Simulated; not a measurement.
# TiO2 (Pbcn): Ti_i (6-fold void), q = +4

Wanted: the geometry of Ti_i (6-fold void) at charge +4 in TiO2 (Pbcn), and the states that it brings. We take a cell of 96 host atoms with 1 Ti put in.

Calculated with an electronic-structure code; plane-wave PAW DFT, r2SCAN; relaxation and single points of a defect supercell at fixed charge in a uniform background.

**1. The starting structure**

The cell holds 97 atoms: 33 Ti and 64 O. Its edges and angles: a = 9.092 Å, b = 11.028 Å, c = 9.789 Å, α = 90.0°, β = 90.0°, γ = 90.0°. It derives from TiO2 (space group Pbcn). Nearest the centre at fractional (0.000, 0.309, 0.375): Ti97 at 0.00 Å, O57 at 1.97 Å, O12 at 1.97 Å, O55 at 1.97 Å, O6 at 1.97 Å, O65 at 2.04 Å, O8 at 2.04 Å, Ti1 at 2.30 Å. The cell carries charge +4.

Known beforehand: the electronic dielectric constant, (8.12, 6.56, 7.66), and the static one, (96.87, 32.60, 88.34), computed on the host (DFPT, PBEsol, on the r2SCAN cell), and a cell off the functional's own equilibrium shifts the ionic part.

The cell's shortest repeat is 9.1 Å.

**2. Geometry, r2SCAN**

Random displacements of about 0.05 Å break the site symmetry at the start, so that the relaxation can reach a distorted minimum if there is one. Forces are taken at one point at (¼, ¼, ¼). The cell holds 4 electrons fewer than the neutral one, with a uniform background that keeps it neutral on the whole.

qp4.relax/input.yaml

```yaml
crystal:
  lattice:
    - [4.54609151, 0.0, 0.0]
    - [0.0, 5.51384227, 0.0]
    - [0.0, 0.0, 4.89463554]
  atoms:
    - { symbol: Ti, position: [0.5, 0.67581718, 0.75] }
    - { symbol: Ti, position: [0.0, 0.82418282, 0.25] }
    - { symbol: Ti, position: [0.5, 0.32418282, 0.25] }
    - { symbol: Ti, position: [0.0, 0.17581718, 0.75] }
    - { symbol: O, position: [0.72887119, 0.61816223, 0.08083418] }
    - { symbol: O, position: [0.22887119, 0.88183777, 0.91916582] }
    - { symbol: O, position: [0.77112881, 0.88183777, 0.58083418] }
    - { symbol: O, position: [0.27112881, 0.61816223, 0.41916582] }
    - { symbol: O, position: [0.72887119, 0.38183777, 0.58083418] }
    - { symbol: O, position: [0.22887119, 0.11816223, 0.41916582] }
    - { symbol: O, position: [0.77112881, 0.11816223, 0.08083418] }
    - { symbol: O, position: [0.27112881, 0.38183777, 0.91916582] }
  supercell: [2, 2, 2]
  defects: [{ interstitial: { symbol: Ti, position: [0.0, 0.308589, 0.375] } }]
total_charge: 4
basis:
  ecutwfc: 500
  xc_grid: 2
hamiltonian:
  xc: r2scan
  pseudopotentials: { kind: paw, paw: { folder: soft_1 } }
kpoints:
  mp_grid: { grid: [1, 1, 1], shift: [0.25, 0.25, 0.25] }
scf:
  occupations: { method: fixed }
  max_iter: 100
output:
  forces: true
  charged_corrections: { epsilon: [8.12, 6.56, 7.66], static_epsilon: [96.87, 32.6, 88.34] }
relax:
  f_tol: 0.02
  max_steps: 80
  random_displacement: { amplitude: 0.05, seed: 7649 }
checkpoint:
  write: "../qp4.relax.run"
  compress: false
  write_wavefunctions: true
  write_every: 100000
```

Command:

```
$ dft run input.yaml --threads 32 --pin off --max-ram 56524MiB --backend cuda --events-out ev --progress --plain --runs-dir out --max-vram 78GiB
```

What it wrote:

```text
Engine: dft, aarch64-unknown-linux-gnu
[...]
Pseudopotential: Ti, paw, valence charge 12, recommended cutoff 500 eV (meta_gga), soft_1/Ti.paw
Pseudopotential: O, paw, valence charge 6, recommended cutoff 500 eV (meta_gga), soft_1/O.paw
Functional definition: r2SCAN
[...]
Crystal: 97 atoms, lattice volume = 981.528 Å³
Basis set: ecut = 500 eV, 24899 PW (Γ), exchange–correlation on 144×162×144 points (8 copies of the dense FFT grid, shifted against one another)
Bands: 485, of which v1, the nominal top of the filled ones, is band 388 counted from 1 (387 counted from 0)
[...]
k-points: 1
[...]
Functional: x = r2scan, c = r2scan; τ floored in thin density (d = 2e-4 eV/Å³)
[...]
SCF iter   2: F=—  HF=-119236.979513 eV  |F-HF|=—  |Δ(HF+E_count)|=    3.50e0  Δρ=7.47e-2  dr2=7.65e1  dr2_τ=7.67e0  ethr=3.10e-3  ⟨swp⟩=3.0  Hψ=1147  notcnv=0  defer=90
[...]
SCF 1 converged in 20 iterations: F = -119223.408470 eV  dr2 = 8.35e-6
[...]
relax step   1: F+E_penalty+E_count = -119223.40847013 eV  Δ(F+E_penalty+E_count) = +0.000e0 eV  max|allowed force component| = 1.132e1 eV/Å  Δτ_max = 0.0000 Å  (20 SCF iters, dr2 threshold 1.00e-5 eV [...]
[...]
SCF iter   2: F=—  HF=-119231.172083 eV  |F-HF|=—  |Δ(HF+E_count)|=    1.83e0  Δρ=8.40e-3  dr2=6.69e-1  dr2_τ=7.97e-2  ethr=6.12e-4  ⟨swp⟩=4.0  Hψ=1311  notcnv=0  defer=94
[...]
SCF iter   8: F=-119231.116001 eV  HF=-119231.116004 eV  |F-HF|=3.32e-6  |Δ(HF+E_count)|=   3.48e-6  Δρ=3.77e-5  dr2=1.38e-5  dr2_τ=1.35e-6  ethr=1.29e-8  ⟨swp⟩=2.0  Hψ=1459  notcnv=0
SCF 2 converged in 8 iterations: F = -119231.116001 eV  dr2 = 1.38e-5
[...]
relax step   8: F+E_penalty+E_count = -119234.09655531 eV  Δ(F+E_penalty+E_count) = -2.575e-4 eV  max|allowed force component| = 5.255e-3 eV/Å  Δτ_max = 0.0077 Å  (7 SCF iters, accepted)
[...]
SCF converged after 2 iterations
[...]
```

Elapsed: 9.8 s, on 1 × NVIDIA GB200 with 32 threads of Arm Neoverse V2, shared host; peak memory 2.1 GiB; 32 s of CPU time.

Step by step:

```csv
step,energy less that of the first step (eV),largest force component (eV/Å)
1,0.0000,11.3202
2,-7.7075,6.3551
3,-10.2370,1.1698
4,-10.6519,0.5316
5,-10.6842,0.1028
6,-10.6875,0.0292
7,-10.6878,0.0266
8,-10.6881,0.0053
```

The atoms that moved most (Å, from the sites as typed, ahead of the random displacement, the mean shift of all atoms taken out):

```csv
atom,dx,dy,dz,length
Ti4,0.000,-0.450,0.000,0.450
Ti1,0.360,0.007,0.019,0.361
Ti49,-0.360,0.008,-0.018,0.360
Ti2,-0.018,0.107,-0.150,0.185
Ti14,0.018,0.106,0.149,0.184
Ti62,0.012,0.066,0.127,0.144
Ti50,-0.013,0.066,-0.127,0.144
O55,-0.007,-0.116,0.028,0.120
```

The largest force component ends at 0.0053 eV/Å, within the tolerance of 0.02 eV/Å. The energy fell by 10.69 eV, counted from the randomly displaced start.

Neighbours of Ti97 at the end:

```csv
atom,distance (Å)
O57,1.875
O12,1.876
O8,1.941
O65,1.943
O55,1.954
O6,1.955
Ti1,2.668
Ti49,2.668
```

**3. Levels and charges at this geometry**

Defect states can disperse in a cell of this size, so the energy is taken again at a 2×2×2 shifted mesh, on the relaxed structure. This run also reports how far each state near the gap is spread.

The sampling is now a 2×2×2 shifted mesh.

qp4.point/input.yaml

```yaml
crystal:
  checkpoint: "../qp4.relax.run"
  host: checkpoint
total_charge: 4
basis:
  ecutwfc: 500
  xc_grid: 2
hamiltonian:
  xc: r2scan
  pseudopotentials: { kind: paw, paw: { folder: soft_1 } }
kpoints:
  mp_grid: { grid: [2, 2, 2], shift: [0.5, 0.5, 0.5] }
scf:
  occupations: { method: fermi_dirac, width: 0.01 }
  max_iter: 100
output:
  forces: true
  eigenvalues: true
  charged_corrections:
    epsilon: [8.12, 6.56, 7.66]
    static_epsilon: [96.87, 32.6, 88.34]
    defect_position: [0.0, 0.308589, 0.375]
  eigenstates: { localisation: true }
  populations: true
  band_densities: [{ bands: [v1, v1] }, { bands: [c1, c1] }]
  write_density: true
  write_potential: true
  volumetric_format: npy
checkpoint:
  read: "../qp4.relax.run"
  write: "../qp4.point.run"
  compress: false
  write_wavefunctions: false
  write_every: 100000
```

What it wrote:

```text
crystal.checkpoint: the structure is that of <dir>, a `relax` run, at its step 8: its result, under r2scan at a charge of 4 e; 97 atoms read, 0 with a starting moment; crystal.structure_sha256 for thi [...]
[...]
Crystal: 97 atoms, lattice volume = 981.528 Å³
Basis set: ecut = 500 eV, 24899 PW (Γ), exchange–correlation on 144×162×144 points (8 copies of the dense FFT grid, shifted against one another)
Bands: 485, of which v1, the nominal top of the filled ones, is band 388 counted from 1 (387 counted from 0)
[...]
k-points: 4 of 8 (time reversal used)
[...]
SCF iter   2: F=—  HF=-119234.082718 eV  |F-HF|=—  |Δ(HF+E_count)|=   2.42e-5  Δρ=6.90e-5  dr2=2.82e-5  dr2_τ=3.12e-6  ethr=1.82e-8  ⟨swp⟩=2.0  Hψ=2701  notcnv=0
[...]
SCF iter   5: F=—  HF=-119234.089709 eV  |F-HF|=—  |Δ(HF+E_count)|=   6.63e-8  Δρ=4.66e-6  dr2=2.67e-7  dr2_τ=1.83e-8  ethr=1.44e-10  ⟨swp⟩=2.0  Hψ=2766  notcnv=0
SCF iter   6: F=-119234.089709 eV  HF=-119234.089709 eV  |F-HF|=2.61e-8  |Δ(HF+E_count)|=   1.99e-8  Δρ=1.85e-6  dr2=4.16e-8  dr2_τ=3.33e-9  ethr=1.29e-11  ⟨swp⟩=9.5  Hψ=15194  notcnv=0
SCF 1 converged in 6 iterations: F = -119234.089709 eV  dr2 = 4.16e-8
[...]
SCF converged after 6 iterations
Free energy (F): -119234.089709 eV
[...]
--- Löwdin populations: 97 sites ---
[...]
spilling = 0.003136 (of n_electrons = 776.000000)
--- Band densities, each state counted as filled ---
[...]
```

Run time: 5.1 s. Hardware: 1 × NVIDIA GB200 with 32 threads; peak memory 2.7 GiB; 43 s of CPU time.

Reading the cycles: dr2 is the Hartree energy of the density residual (eV), the measure of convergence; HF is the Harris–Foulkes estimate of the energy, which meets the free energy F at convergence.

Under r2SCAN at a 2×2×2 shifted mesh the largest force component on this structure is 0.02 eV/Å.

States next to the filling edge at the first k-point, on the run's own zero (eigenstates.tsv). The participation number counts the atoms that a state is spread over, of 97; bands count from 0.

```csv
spin,band,energy (eV),occupation,participation,largest share on,share
both,382,8.568,2.00,41.4,O24,0.05
both,383,8.582,2.00,38.4,O32,0.08
both,384,8.594,2.00,42.4,O22,0.06
both,385,8.615,2.00,35.8,O89,0.08
both,386,8.660,2.00,40.8,O36,0.05
both,387,8.702,2.00,53.2,O82,0.03
both,388,11.670,0.00,15.7,Ti97,0.19
both,389,11.872,0.00,21.4,Ti97,0.12
both,390,11.992,0.00,37.4,Ti4,0.08
both,391,12.022,0.00,38.4,Ti4,0.05
both,392,12.034,0.00,33.7,Ti62,0.08
```

Under r2SCAN at the first k-point of a 2×2×2 shifted mesh, the highest filled state is spread over 53 of 97 atoms, and the lowest empty one, 2.97 eV above it, is spread over 16 of 97 atoms.

From the caveats of place-levels on the r2SCAN run of this state at a 2×2×2 shifted mesh, each cut to its opening words:

- charge +4: it parts from the run at its places by a charge that spreads by about 3.6 Å along one vector (1.9 Å or more is wide), by its potential at epsilon [8.12, 6.56, [...]
- charge +4: its displacements don't fall off away from the defect: farther atoms stand 0.027 Å off the host's places

**4. What came out**

```json
{
 "charge": "+4",
 "total moment": "none, the run has no spin polarisation",
 "energy gained in the first finished relaxation of this state as set up": "10.69 eV, from the start as set up",
 "largest displacement from the places given at the start": "0.45 Å",
 "neighbours of Ti97": "O 1.87, O 1.88, O 1.94, O 1.94, O 1.95, O 1.95 Å",
 "highest filled state at the first k-point": "spread over 53 of 97 atoms",
 "lowest empty state at the first k-point": "2.97 eV above it, spread over 16 of 97 atoms"
}
```

What this shows: At charge +4 the cell relaxes by 10.69 eV from its start (a figure that depends in part on that start) in its first finished relaxation; after the last one (r2SCAN) atoms stand up to 0.45 Å from the places given at the start; at the first k-point the highest filled state is spread over 53 of 97 atoms and the lowest empty one lies 2.97 eV above it. place-levels (r2SCAN) holds charge +4 at 0 μB, and puts (+4/+3) at 2.62 eV above the valence top, with a gap of 3.05 eV. The energy fell by 10.688 eV from the randomly displaced start; against the sites as typed, Ti4 ends farthest off, by 0.45 Å, once the mean shift is taken out. Against a neutral run at the same places, place-levels reads the difference in charge as wide (3.59 Å where it is widest against the cell, wide from 1.91 Å); the carrier so read can be that of either run. Limits: r2SCAN makes the gap too small and tends to spread out bound carriers.

[Logs are printed without paths, hosts, clocks, repeated set-up lines and the standing remarks that a program may print on its own settings, such as how far it seeks lower states.]

[Hosts, paths, dates, database ids (printed as entryN), source tags and the programs' standing remarks are cut or masked in the printed files.]

[A defect's name tells the site on which it was built; relaxed atoms can leave that site.]

[For some hosts the program warned that the k-mesh of the response run may be too coarse for force constants and the static dielectric constant; such warnings are not shown here.]
